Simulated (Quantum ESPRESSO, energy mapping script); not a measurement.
# MnSe: J from the energies of magnetic orders

Wanted: the magnetic order of MnSe, its couplings and an estimate of its ordering temperature, by PBE+U (4 eV), QE, GBRV.

Main program and level: Quantum ESPRESSO 7.5; PBE with U = 4 eV on Mn d, ortho-atomic projectors; plane waves, U on orthogonalised atomic orbitals unless named otherwise, collinear spin, no spin–orbit coupling.

**Measured values to reproduce.**

For MnSe, NaCl-type cubic (powder), “Structural and Magnetic Phase Transitions in MnTe-MnSe solid solutions” (2014, arxiv:1410.6562) quotes earlier work: ordering temperature (Neel temperature of cubic phase) about 130 K [literature value; sample partly (30%) converted to NiAs phase below about 270 K, stacking …].

Most raw output is cut from this account.

The database entry behind the starting cell differs from later determinations by our own check (about 0.4 % short), so it need not match the best structure at ambient conditions.

**1. The structure**

The structure is cubic, space group Fm-3m (No. 225). The conventional cell has a = 5.440 Å, b = 5.440 Å, c = 5.440 Å, α = 90.00°, β = 90.00°, γ = 90.00°. Mn has 6 Se at 2.72 Å nearest. Nearest to Se lie 6 Mn at 2.72 Å. Farther neighbours and most contacts between anions are not listed.

The U corrects the self-interaction that lets semilocal functionals spread d and f electrons too far. Its value here is typed, not computed. These runs use Quantum ESPRESSO.

**2. Which atoms carry moments**

One run in the crystal's own cell, under PBE with U = 3 eV on Mn d, ortho-atomic projectors, Quantum ESPRESSO with GBRV potentials, shows which elements keep a moment. Transition or f elements with 0.3 μB or more enter the spin model; moments induced on other atoms do not.

Input file pw.in:

```
&control
  calculation = 'scf'
  prefix = 'pw'
  outdir = './tmp/'
  pseudo_dir = './pseudo/'
  verbosity = 'low'
/
&system
  ibrav = 0
  nat = 2
  ntyp = 2
  ecutwfc = 45
  ecutrho = 360
  nbnd = 21
  occupations = 'smearing'
  smearing = 'fd'
  degauss = 0.00367493
  nspin = 2
  starting_magnetization(1) = 0.3000
/
&electrons
  conv_thr = 5.0e-09
  electron_maxstep = 120
  mixing_beta = 0.3
  mixing_mode = 'plain'
/
ATOMIC_SPECIES
  Mn 54.9380 Mn.upf
  Se 78.9710 Se.upf
CELL_PARAMETERS angstrom
  0.00000000 2.72000000 2.72000000
  2.72000000 0.00000000 2.72000000
  2.72000000 2.72000000 0.00000000
ATOMIC_POSITIONS crystal
  Mn 0.00000000 0.00000000 0.00000000
  Se 0.50000000 0.50000000 0.50000000
K_POINTS automatic
  7 7 7 0 0 0
HUBBARD {ortho-atomic}
U Mn-3d 3
```

Launch:

```console
> OMP_NUM_THREADS=1 mpirun -n 4 pw.x -nk 4 -in pw.in > pw.out
```

Wall time 5.7 s (4 MPI ranks of Arm Neoverse V2, shared host); peak memory 0.37 GiB.

Spin moment in the sphere by atom:

```tsv
atom	spin moment in the sphere (μB)
Mn1	4.54
Se2	0.11
```

The run ends ferromagnetic; Mn carries the moments.

**3. Parallel start in cell A (4 atoms)**

The parallel order is the zero of energy for this cell and mesh.

The potential files are GBRV's for PBE; pw.x takes the functional from them.

Input file pw.in:

```
&control
  calculation = 'scf'
  prefix = 'pw'
  outdir = './tmp/'
  pseudo_dir = './pseudo/'
  verbosity = 'low'
/
&system
  ibrav = 0
  nat = 4
  ntyp = 2
  ecutwfc = 45
  ecutrho = 360
  nbnd = 38
  occupations = 'smearing'
  smearing = 'fd'
  degauss = 0.00367493
  nspin = 2
  starting_magnetization(1) = 0.3000
/
&electrons
  conv_thr = 1.0e-08
  electron_maxstep = 120
  mixing_beta = 0.3
  mixing_mode = 'plain'
/
ATOMIC_SPECIES
  Mn 54.9380 Mn.upf
  Se 78.9710 Se.upf
CELL_PARAMETERS angstrom
  0.00000000 -2.72000000 -2.72000000
  -2.72000000 0.00000000 -2.72000000
  2.72000000 2.72000000 -5.44000000
ATOMIC_POSITIONS crystal
  Mn 0.50000000 0.50000000 0.50000000
  Mn 0.00000000 0.00000000 0.00000000
  Se 0.75000000 0.75000000 0.75000000
  Se 0.25000000 0.25000000 0.25000000
K_POINTS automatic
  6 6 6 0 0 0
HUBBARD {ortho-atomic}
U Mn-3d 4
```

It took 30 s on 4 MPI ranks; peak memory 0.54 GiB; 2 min of CPU time.

Spin moment in the sphere by atom:

```tsv
atom	spin moment in the sphere (μB)
Mn1	4.57
Mn2	4.57
Se3	0.08
Se4	0.08
```

The run ends ferromagnetic.

**4. Order 2: compensated +−, cell A of 4 atoms**

This order reverses 6 of the 12 neighbours at 3.85 Å, 6 of the 6 neighbours at 5.44 Å and 12 of the 24 neighbours at 6.66 Å, counted for an average magnetic atom.

Changes to pw.in since step 3:

```diff
@@ -10,6 +10,6 @@
   nat = 4
-  ntyp = 2
+  ntyp = 3
   ecutwfc = 45
   ecutrho = 360
-  nbnd = 38
+  nbnd = 33
   occupations = 'smearing'
@@ -19,2 +19,3 @@
   starting_magnetization(1) = 0.3000
+  starting_magnetization(2) = -0.3000
 /
@@ -27,3 +28,4 @@
 ATOMIC_SPECIES
-  Mn 54.9380 Mn.upf
+  Mn1 54.9380 Mn.upf
+  Mn2 54.9380 Mn.upf
   Se 78.9710 Se.upf
@@ -34,4 +36,4 @@
 ATOMIC_POSITIONS crystal
-  Mn 0.50000000 0.50000000 0.50000000
-  Mn 0.00000000 0.00000000 0.00000000
+  Mn1 0.50000000 0.50000000 0.50000000
+  Mn2 0.00000000 0.00000000 0.00000000
   Se 0.75000000 0.75000000 0.75000000
@@ -41,2 +43,3 @@
 HUBBARD {ortho-atomic}
-U Mn-3d 4
+U Mn1-3d 4
+U Mn2-3d 4
```

Elapsed: 32 s, on 4 MPI ranks; peak memory 0.5 GiB.

Spin moment in the sphere by atom:

```tsv
atom	spin moment in the sphere (μB)
Mn1	4.48
Mn2	-4.48
Se3	0.00
Se4	0.00
```

The run ends antiferromagnetic, 43.97 meV a magnetic atom below the parallel order of its cell.

**5. Run 3 (parallel; cell B, 4 atoms)**

A new cell needs its own zero of energy.

This run holds the same structure in another cell (c 6.663 → 5.440 Å, α 73.2 → 90.0°, β 73.2 → 90.0°, γ 60.0 → 90.0°).

Input file pw.in:

```
&control
  calculation = 'scf'
  prefix = 'pw'
  outdir = './tmp/'
  pseudo_dir = './pseudo/'
  verbosity = 'low'
/
&system
  ibrav = 0
  nat = 4
  ntyp = 2
  ecutwfc = 45
  ecutrho = 360
  nbnd = 38
  occupations = 'smearing'
  smearing = 'fd'
  degauss = 0.00367493
  nspin = 2
  starting_magnetization(1) = 0.3000
/
&electrons
  conv_thr = 1.0e-08
  electron_maxstep = 120
  mixing_beta = 0.3
  mixing_mode = 'plain'
/
ATOMIC_SPECIES
  Mn 54.9380 Mn.upf
  Se 78.9710 Se.upf
CELL_PARAMETERS angstrom
  0.00000000 -2.72000000 -2.72000000
  0.00000000 2.72000000 -2.72000000
  5.44000000 0.00000000 0.00000000
ATOMIC_POSITIONS crystal
  Mn 0.50000000 0.50000000 0.50000000
  Mn 0.00000000 0.00000000 0.00000000
  Se 0.50000000 0.50000000 0.00000000
  Se 0.00000000 0.00000000 0.50000000
K_POINTS automatic
  6 6 4 0 0 0
HUBBARD {ortho-atomic}
U Mn-3d 4
```

Run time: 26 s. Hardware: 4 MPI ranks; peak memory 0.64 GiB.

The run ends ferromagnetic. For each magnetic atom its energy differs from the parallel run of the first cell by -0.96 meV, an error that one common reference would have brought in.

**6. Run 4 (compensated +−; cell B, 4 atoms)**

This order reverses 8 of the 12 neighbours at 3.85 Å, 0 of the 6 neighbours at 5.44 Å and 16 of the 24 neighbours at 6.66 Å, counted for an average magnetic atom.

Changes to pw.in since step 5:

```diff
@@ -10,6 +10,6 @@
   nat = 4
-  ntyp = 2
+  ntyp = 3
   ecutwfc = 45
   ecutrho = 360
-  nbnd = 38
+  nbnd = 33
   occupations = 'smearing'
@@ -19,2 +19,3 @@
   starting_magnetization(1) = 0.3000
+  starting_magnetization(2) = -0.3000
 /
@@ -27,3 +28,4 @@
 ATOMIC_SPECIES
-  Mn 54.9380 Mn.upf
+  Mn1 54.9380 Mn.upf
+  Mn2 54.9380 Mn.upf
   Se 78.9710 Se.upf
@@ -34,4 +36,4 @@
 ATOMIC_POSITIONS crystal
-  Mn 0.50000000 0.50000000 0.50000000
-  Mn 0.00000000 0.00000000 0.00000000
+  Mn1 0.50000000 0.50000000 0.50000000
+  Mn2 0.00000000 0.00000000 0.00000000
   Se 0.50000000 0.50000000 0.00000000
@@ -41,2 +43,3 @@
 HUBBARD {ortho-atomic}
-U Mn-3d 4
+U Mn1-3d 4
+U Mn2-3d 4
```

Run time: 27 s. Hardware: 4 MPI ranks; peak memory 0.62 GiB; 1.8 min of CPU time.

The run ends antiferromagnetic, 13.47 meV a magnetic atom below the parallel order of its cell.

**7. Run 5 (parallel; cell C, 6 atoms)**

Input file pw.in:

```
&control
  calculation = 'scf'
  prefix = 'pw'
  outdir = './tmp/'
  pseudo_dir = './pseudo/'
  verbosity = 'low'
/
&system
  ibrav = 0
  nat = 6
  ntyp = 2
  ecutwfc = 45
  ecutrho = 360
  nbnd = 54
  occupations = 'smearing'
  smearing = 'fd'
  degauss = 0.00367493
  nspin = 2
  starting_magnetization(1) = 0.3000
/
&electrons
  conv_thr = 1.5e-08
  electron_maxstep = 120
  mixing_beta = 0.3
  mixing_mode = 'plain'
/
ATOMIC_SPECIES
  Mn 54.9380 Mn.upf
  Se 78.9710 Se.upf
CELL_PARAMETERS angstrom
  0.00000000 2.72000000 2.72000000
  0.00000000 2.72000000 -2.72000000
  -8.16000000 -2.72000000 0.00000000
ATOMIC_POSITIONS crystal
  Mn 0.00000000 0.00000000 0.00000000
  Mn 0.33333333 0.33333333 0.66666667
  Mn 0.66666667 0.66666667 0.33333333
  Se 0.83333333 0.83333333 0.66666667
  Se 0.16666667 0.16666667 0.33333333
  Se 0.50000000 0.50000000 0.00000000
K_POINTS automatic
  6 6 6 0 0 0
HUBBARD {ortho-atomic}
U Mn-3d 4
```

Wall time 63 s (4 MPI ranks); peak memory 0.96 GiB.

The run ends ferromagnetic. For each magnetic atom its energy differs from the parallel run of the first cell by -1.28 meV, an error that one common reference would have brought in.

**8. Run 6 (uncompensated ++−; cell C, 6 atoms)**

This order reverses 5.33 of the 12 neighbours at 3.85 Å, 1.33 of the 6 neighbours at 5.44 Å and 16 of the 24 neighbours at 6.66 Å, counted for an average magnetic atom.

Changes to pw.in since step 7:

```diff
@@ -10,6 +10,6 @@
   nat = 6
-  ntyp = 2
+  ntyp = 3
   ecutwfc = 45
   ecutrho = 360
-  nbnd = 54
+  nbnd = 49
   occupations = 'smearing'
@@ -19,2 +19,3 @@
   starting_magnetization(1) = 0.3000
+  starting_magnetization(2) = -0.3000
 /
@@ -27,3 +28,4 @@
 ATOMIC_SPECIES
-  Mn 54.9380 Mn.upf
+  Mn1 54.9380 Mn.upf
+  Mn2 54.9380 Mn.upf
   Se 78.9710 Se.upf
@@ -34,5 +36,5 @@
 ATOMIC_POSITIONS crystal
-  Mn 0.00000000 0.00000000 0.00000000
-  Mn 0.33333333 0.33333333 0.66666667
-  Mn 0.66666667 0.66666667 0.33333333
+  Mn1 0.00000000 0.00000000 0.00000000
+  Mn1 0.33333333 0.33333333 0.66666667
+  Mn2 0.66666667 0.66666667 0.33333333
   Se 0.83333333 0.83333333 0.66666667
@@ -43,2 +45,3 @@
 HUBBARD {ortho-atomic}
-U Mn-3d 4
+U Mn1-3d 4
+U Mn2-3d 4
```

Run time: 80 s. Hardware: 4 MPI ranks; peak memory 0.95 GiB; 5.3 min of CPU time.

The run ends ferrimagnetic, 22.35 meV a magnetic atom below the parallel order of its cell.

**9. Order 7: parallel, cell D of 6 atoms**

This run holds the same structure in another cell (c 8.601 → 9.422 Å, α 102.9 → 90.0°, β 102.9 → 90.0°, γ 90.0 → 120.0°).

Input file pw.in:

```
&control
  calculation = 'scf'
  prefix = 'pw'
  outdir = './tmp/'
  pseudo_dir = './pseudo/'
  verbosity = 'low'
/
&system
  ibrav = 0
  nat = 6
  ntyp = 2
  ecutwfc = 45
  ecutrho = 360
  nbnd = 54
  occupations = 'smearing'
  smearing = 'fd'
  degauss = 0.00367493
  nspin = 2
  starting_magnetization(1) = 0.3000
/
&electrons
  conv_thr = 1.5e-08
  electron_maxstep = 120
  mixing_beta = 0.3
  mixing_mode = 'plain'
/
ATOMIC_SPECIES
  Mn 54.9380 Mn.upf
  Se 78.9710 Se.upf
CELL_PARAMETERS angstrom
  0.00000000 2.72000000 2.72000000
  -2.72000000 0.00000000 -2.72000000
  -5.44000000 -5.44000000 5.44000000
ATOMIC_POSITIONS crystal
  Mn 0.00000000 0.00000000 0.00000000
  Mn 0.33333333 0.66666667 0.66666667
  Mn 0.66666667 0.33333333 0.33333333
  Se 0.66666667 0.33333333 0.83333333
  Se 0.00000000 0.00000000 0.50000000
  Se 0.33333333 0.66666667 0.16666667
K_POINTS automatic
  6 6 3 0 0 0
HUBBARD {ortho-atomic}
U Mn-3d 4
```

Wall time 43 s (4 MPI ranks); peak memory 0.7 GiB; 2.9 min of CPU time.

The run ends ferromagnetic. For each magnetic atom its energy differs from the parallel run of the first cell by 0.02 meV, an error that one common reference would have brought in.

**10. Uncompensated ++− start in cell D (6 atoms)**

This order reverses 4 of the 12 neighbours at 3.85 Å, 4 of the 6 neighbours at 5.44 Å and 12 of the 24 neighbours at 6.66 Å, counted for an average magnetic atom.

Changes to pw.in since step 9:

```diff
@@ -10,6 +10,6 @@
   nat = 6
-  ntyp = 2
+  ntyp = 3
   ecutwfc = 45
   ecutrho = 360
-  nbnd = 54
+  nbnd = 49
   occupations = 'smearing'
@@ -19,2 +19,3 @@
   starting_magnetization(1) = 0.3000
+  starting_magnetization(2) = -0.3000
 /
@@ -27,3 +28,4 @@
 ATOMIC_SPECIES
-  Mn 54.9380 Mn.upf
+  Mn1 54.9380 Mn.upf
+  Mn2 54.9380 Mn.upf
   Se 78.9710 Se.upf
@@ -34,5 +36,5 @@
 ATOMIC_POSITIONS crystal
-  Mn 0.00000000 0.00000000 0.00000000
-  Mn 0.33333333 0.66666667 0.66666667
-  Mn 0.66666667 0.33333333 0.33333333
+  Mn1 0.00000000 0.00000000 0.00000000
+  Mn1 0.33333333 0.66666667 0.66666667
+  Mn2 0.66666667 0.33333333 0.33333333
   Se 0.66666667 0.33333333 0.83333333
@@ -43,2 +45,3 @@
 HUBBARD {ortho-atomic}
-U Mn-3d 4
+U Mn1-3d 4
+U Mn2-3d 4
```

Run time: 54 s. Hardware: 4 MPI ranks; peak memory 0.86 GiB; 3.6 min of CPU time.

The run ends ferrimagnetic, 37.02 meV a magnetic atom below the parallel order of its cell.

**11. Parallel start in cell E (6 atoms)**

The parallel order again, as the reference for this cell.

This run holds the same structure in another cell (b 3.847 → 5.440 Å, c 9.422 → 6.663 Å, α 90.0 → 114.1°, β 90.0 → 106.8°, γ 120.0 → 90.0°).

Input file pw.in:

```
&control
  calculation = 'scf'
  prefix = 'pw'
  outdir = './tmp/'
  pseudo_dir = './pseudo/'
  verbosity = 'low'
/
&system
  ibrav = 0
  nat = 6
  ntyp = 2
  ecutwfc = 45
  ecutrho = 360
  nbnd = 54
  occupations = 'smearing'
  smearing = 'fd'
  degauss = 0.00367493
  nspin = 2
  starting_magnetization(1) = 0.3000
/
&electrons
  conv_thr = 1.5e-08
  electron_maxstep = 120
  mixing_beta = 0.3
  mixing_mode = 'plain'
/
ATOMIC_SPECIES
  Mn 54.9380 Mn.upf
  Se 78.9710 Se.upf
CELL_PARAMETERS angstrom
  0.00000000 -2.72000000 -2.72000000
  -5.44000000 0.00000000 0.00000000
  2.72000000 5.44000000 -2.72000000
ATOMIC_POSITIONS crystal
  Mn 0.66666667 0.66666667 0.33333333
  Mn 0.33333333 0.33333333 0.66666667
  Mn 0.00000000 0.00000000 0.00000000
  Se 0.66666667 0.16666667 0.33333333
  Se 0.33333333 0.83333333 0.66666667
  Se 0.00000000 0.50000000 0.00000000
K_POINTS automatic
  6 6 6 0 0 0
HUBBARD {ortho-atomic}
U Mn-3d 4
```

Wall time 1.8 min (4 MPI ranks); peak memory 1 GiB.

The run ends ferromagnetic. For each magnetic atom its energy differs from the parallel run of the first cell by -2.53 meV, an error that one common reference would have brought in.

**12. Order 10: uncompensated ++−, cell E of 6 atoms**

This order reverses 6.67 of the 12 neighbours at 3.85 Å, 2.67 of the 6 neighbours at 5.44 Å and 8 of the 24 neighbours at 6.66 Å, counted for an average magnetic atom.

Changes to pw.in since step 11:

```diff
@@ -10,6 +10,6 @@
   nat = 6
-  ntyp = 2
+  ntyp = 3
   ecutwfc = 45
   ecutrho = 360
-  nbnd = 54
+  nbnd = 49
   occupations = 'smearing'
@@ -19,2 +19,3 @@
   starting_magnetization(1) = 0.3000
+  starting_magnetization(2) = -0.3000
 /
@@ -27,3 +28,4 @@
 ATOMIC_SPECIES
-  Mn 54.9380 Mn.upf
+  Mn1 54.9380 Mn.upf
+  Mn2 54.9380 Mn.upf
   Se 78.9710 Se.upf
@@ -34,5 +36,5 @@
 ATOMIC_POSITIONS crystal
-  Mn 0.66666667 0.66666667 0.33333333
-  Mn 0.33333333 0.33333333 0.66666667
-  Mn 0.00000000 0.00000000 0.00000000
+  Mn1 0.66666667 0.66666667 0.33333333
+  Mn1 0.33333333 0.33333333 0.66666667
+  Mn2 0.00000000 0.00000000 0.00000000
   Se 0.66666667 0.16666667 0.33333333
@@ -43,2 +45,3 @@
 HUBBARD {ortho-atomic}
-U Mn-3d 4
+U Mn1-3d 4
+U Mn2-3d 4
```

Run time: 1.7 min. Hardware: 4 MPI ranks; peak memory 1 GiB.

The run ends ferrimagnetic, 30.26 meV a magnetic atom below the parallel order of its cell.

**13. The fit**

Each energy difference is a sum of couplings weighted by the pairs that the order reverses. A few near shells are fitted to the differences by least squares. Energies are those extrapolated to zero occupation width, not the free energies F.

The orders side by side; each is measured from the parallel order in the same cell and on the same mesh:

```tsv
order	atoms	energy (meV a magnetic atom)	moments (μB)	moments kept as typed	opposed neighbours at 3.85, 5.44, 6.66 Å
parallel in cell A	4	0.00	4.57	yes	0, 0, 0
compensated +− in cell A	4	-43.97	4.48	yes	6, 6, 12
parallel in cell B	4	0.00	4.57	yes	0, 0, 0
compensated +− in cell B	4	-13.47	4.54	yes	8, 0, 16
parallel in cell C	6	0.00	4.57	yes	0, 0, 0
uncompensated ++− in cell C	6	-22.35	4.51 to 4.54	yes	5.33, 1.33, 16
parallel in cell D	6	0.00	4.57	yes	0, 0, 0
uncompensated ++− in cell D	6	-37.02	4.47 to 4.52	yes	4, 4, 12
parallel in cell E	6	0.00	4.57	yes	0, 0, 0
uncompensated ++− in cell E	6	-30.26	4.48 to 4.53	yes	6.67, 2.67, 8
```

Couplings from the energies, with E = −Σ J e·e over ordered pairs:

```tsv
pair	distance (Å)	neighbours	J (meV)
Mn–Mn	3.85	12	-0.513
Mn–Mn	5.44	6	-3.00
Mn–Mn	6.66	24	-0.239
```

Adding the shell at 7.69 Å gives -0.37, -2.9, -0.21 and -0.47 meV and a mean-field temperature of 92.9 K.

In mean field these couplings order at 139 K, at q = (0.50, 0.50, 0.50) in fractions of the conventional cell's reciprocal vectors, and give a Curie–Weiss temperature of -231 K.

**14. Ordering temperature by Monte Carlo**

Mean field ignores fluctuations and overstates the ordering temperature, so the model is also sampled. The heat capacity peaks where order sets in.

Classical unit spins with these couplings on 8×8×4 copies of a cell that holds the lowest order (512 spins), heat-bath sweeps, cooled from random directions, 1009 sweeps to settle and 3027 measured at each temperature, averaged over 4 runs.

```tsv
T (K)	order along the lowest pattern	net moment	heat capacity (k_B a spin)
16.7	0.45	0.01	1.00
28.6	0.45	0.01	1.09
46.4	0.40	0.01	1.19
58.3	0.40	0.01	1.28
70.2	0.35	0.02	1.42
88.0	0.28	0.02	1.81
93.9	0.25	0.02	1.91
99.9	0.23	0.02	1.92
112	0.16	0.02	1.27
124	0.12	0.02	0.70
141	0.09	0.02	0.38
153	0.08	0.02	0.29
```

The smoothed heat capacity peaks at 95.7 K. The order column follows one pattern alone; equivalent domains or another pattern share the rest.

**15. Outcome**

| Item | Value |
| --- | --- |
| lowest order tried | compensated +− in cell A |
| largest fitted value, Mn–Mn at 5.44 Å | -3.00 meV |
| ordering temperature, mean field | 139 K |
| heat-capacity peak, Monte Carlo | 95.7 K |

**Reading.** Of the orders tried, MnSe prefers the order “compensated +− in cell A” under PBE+U (4 eV), QE, GBRV, with 6 of 12 neighbours at 3.85 Å, 6 of 6 neighbours at 5.44 Å and 12 of 24 neighbours at 6.66 Å opposed. The largest fitted coupling is the Mn–Mn pair at 5.44 Å, antiferromagnetic at -3.0 meV, across a ligand at about 180°. The straight metal–ligand–metal path outweighs the right-angled one, the pattern expected of superexchange through one ligand p orbital, which these runs do not test. The orders also reverse pairs at 7.69 Å, which are not fitted, so the fitted values hold their part too. With 5 differences for 3 couplings the fit misses by 4.0 meV at most, which is not small: farther shells, terms beyond the Heisenberg form or the mesh can cause that. In the fitted orders moments change by up to 2.2 % against the parallel run of the same cell, so their size stays put. One more shell, at 7.69 Å, moves the mean-field temperature from 139 to 92.9 K, so the temperatures, and any agreement with experiment, hang on where the fit is cut. Monte Carlo puts the peak at 0.69 of the mean-field temperature, since mean field leaves out fluctuations. In tests on simple cubic and body-centred models such peaks lay 5 to 6 % under the bulk value. On cooling, the order along the one computed pattern stays at or under 0.51: the model settles in an equivalent domain, a degenerate mixture or another order. The parallel order holds 5 μB a magnetic atom, spin 2.5; the common factor (S+1)/S would raise the classical 95.7 K to 134 K, a correction that often overshoots. The classical value and the one scaled by (S+1)/S differ by a factor of 1.4, so closeness of either to the measured temperature is partly a matter of convention.

Comparison with the measured values:

| quantity | measured | PBE+U (4 eV), QE, GBRV, Monte Carlo | PBE+U (4 eV), QE, GBRV, Monte Carlo × (S+1)/S |
| --- | --- | --- | --- |
| ordering temperature (spin model) (K) | 130 | 96 (-26.4 %) | 134 (+3.1 %) |

Measured values from arxiv:1410.6562 (2014).

Verdict: For the ordering temperature, of the levels listed nearest comes PBE+U (4 eV), QE, GBRV, Monte Carlo × (S+1)/S (+3.1 %, good agreement) and farthest PBE+U (4 eV), QE, GBRV, Monte Carlo (-26.4 %, fair agreement). A U picked for its result is no test. No cell relaxation is part of this session.

[Logs and program files are shortened in this print: banners, set-up blocks, solver, clock and traceback lines can be left out without a mark of their own.]

[Logs are printed without paths, hosts, clocks, repeated set-up lines and the standing remarks that a program may print on its own settings, such as how far it seeks lower states.]

[Hosts, paths, dates, database ids (printed as entryN), source tags and the programs' standing remarks are cut or masked in the printed files.]

[Where a cell is said to come from a database of computed structures, the database is the Materials Project.]
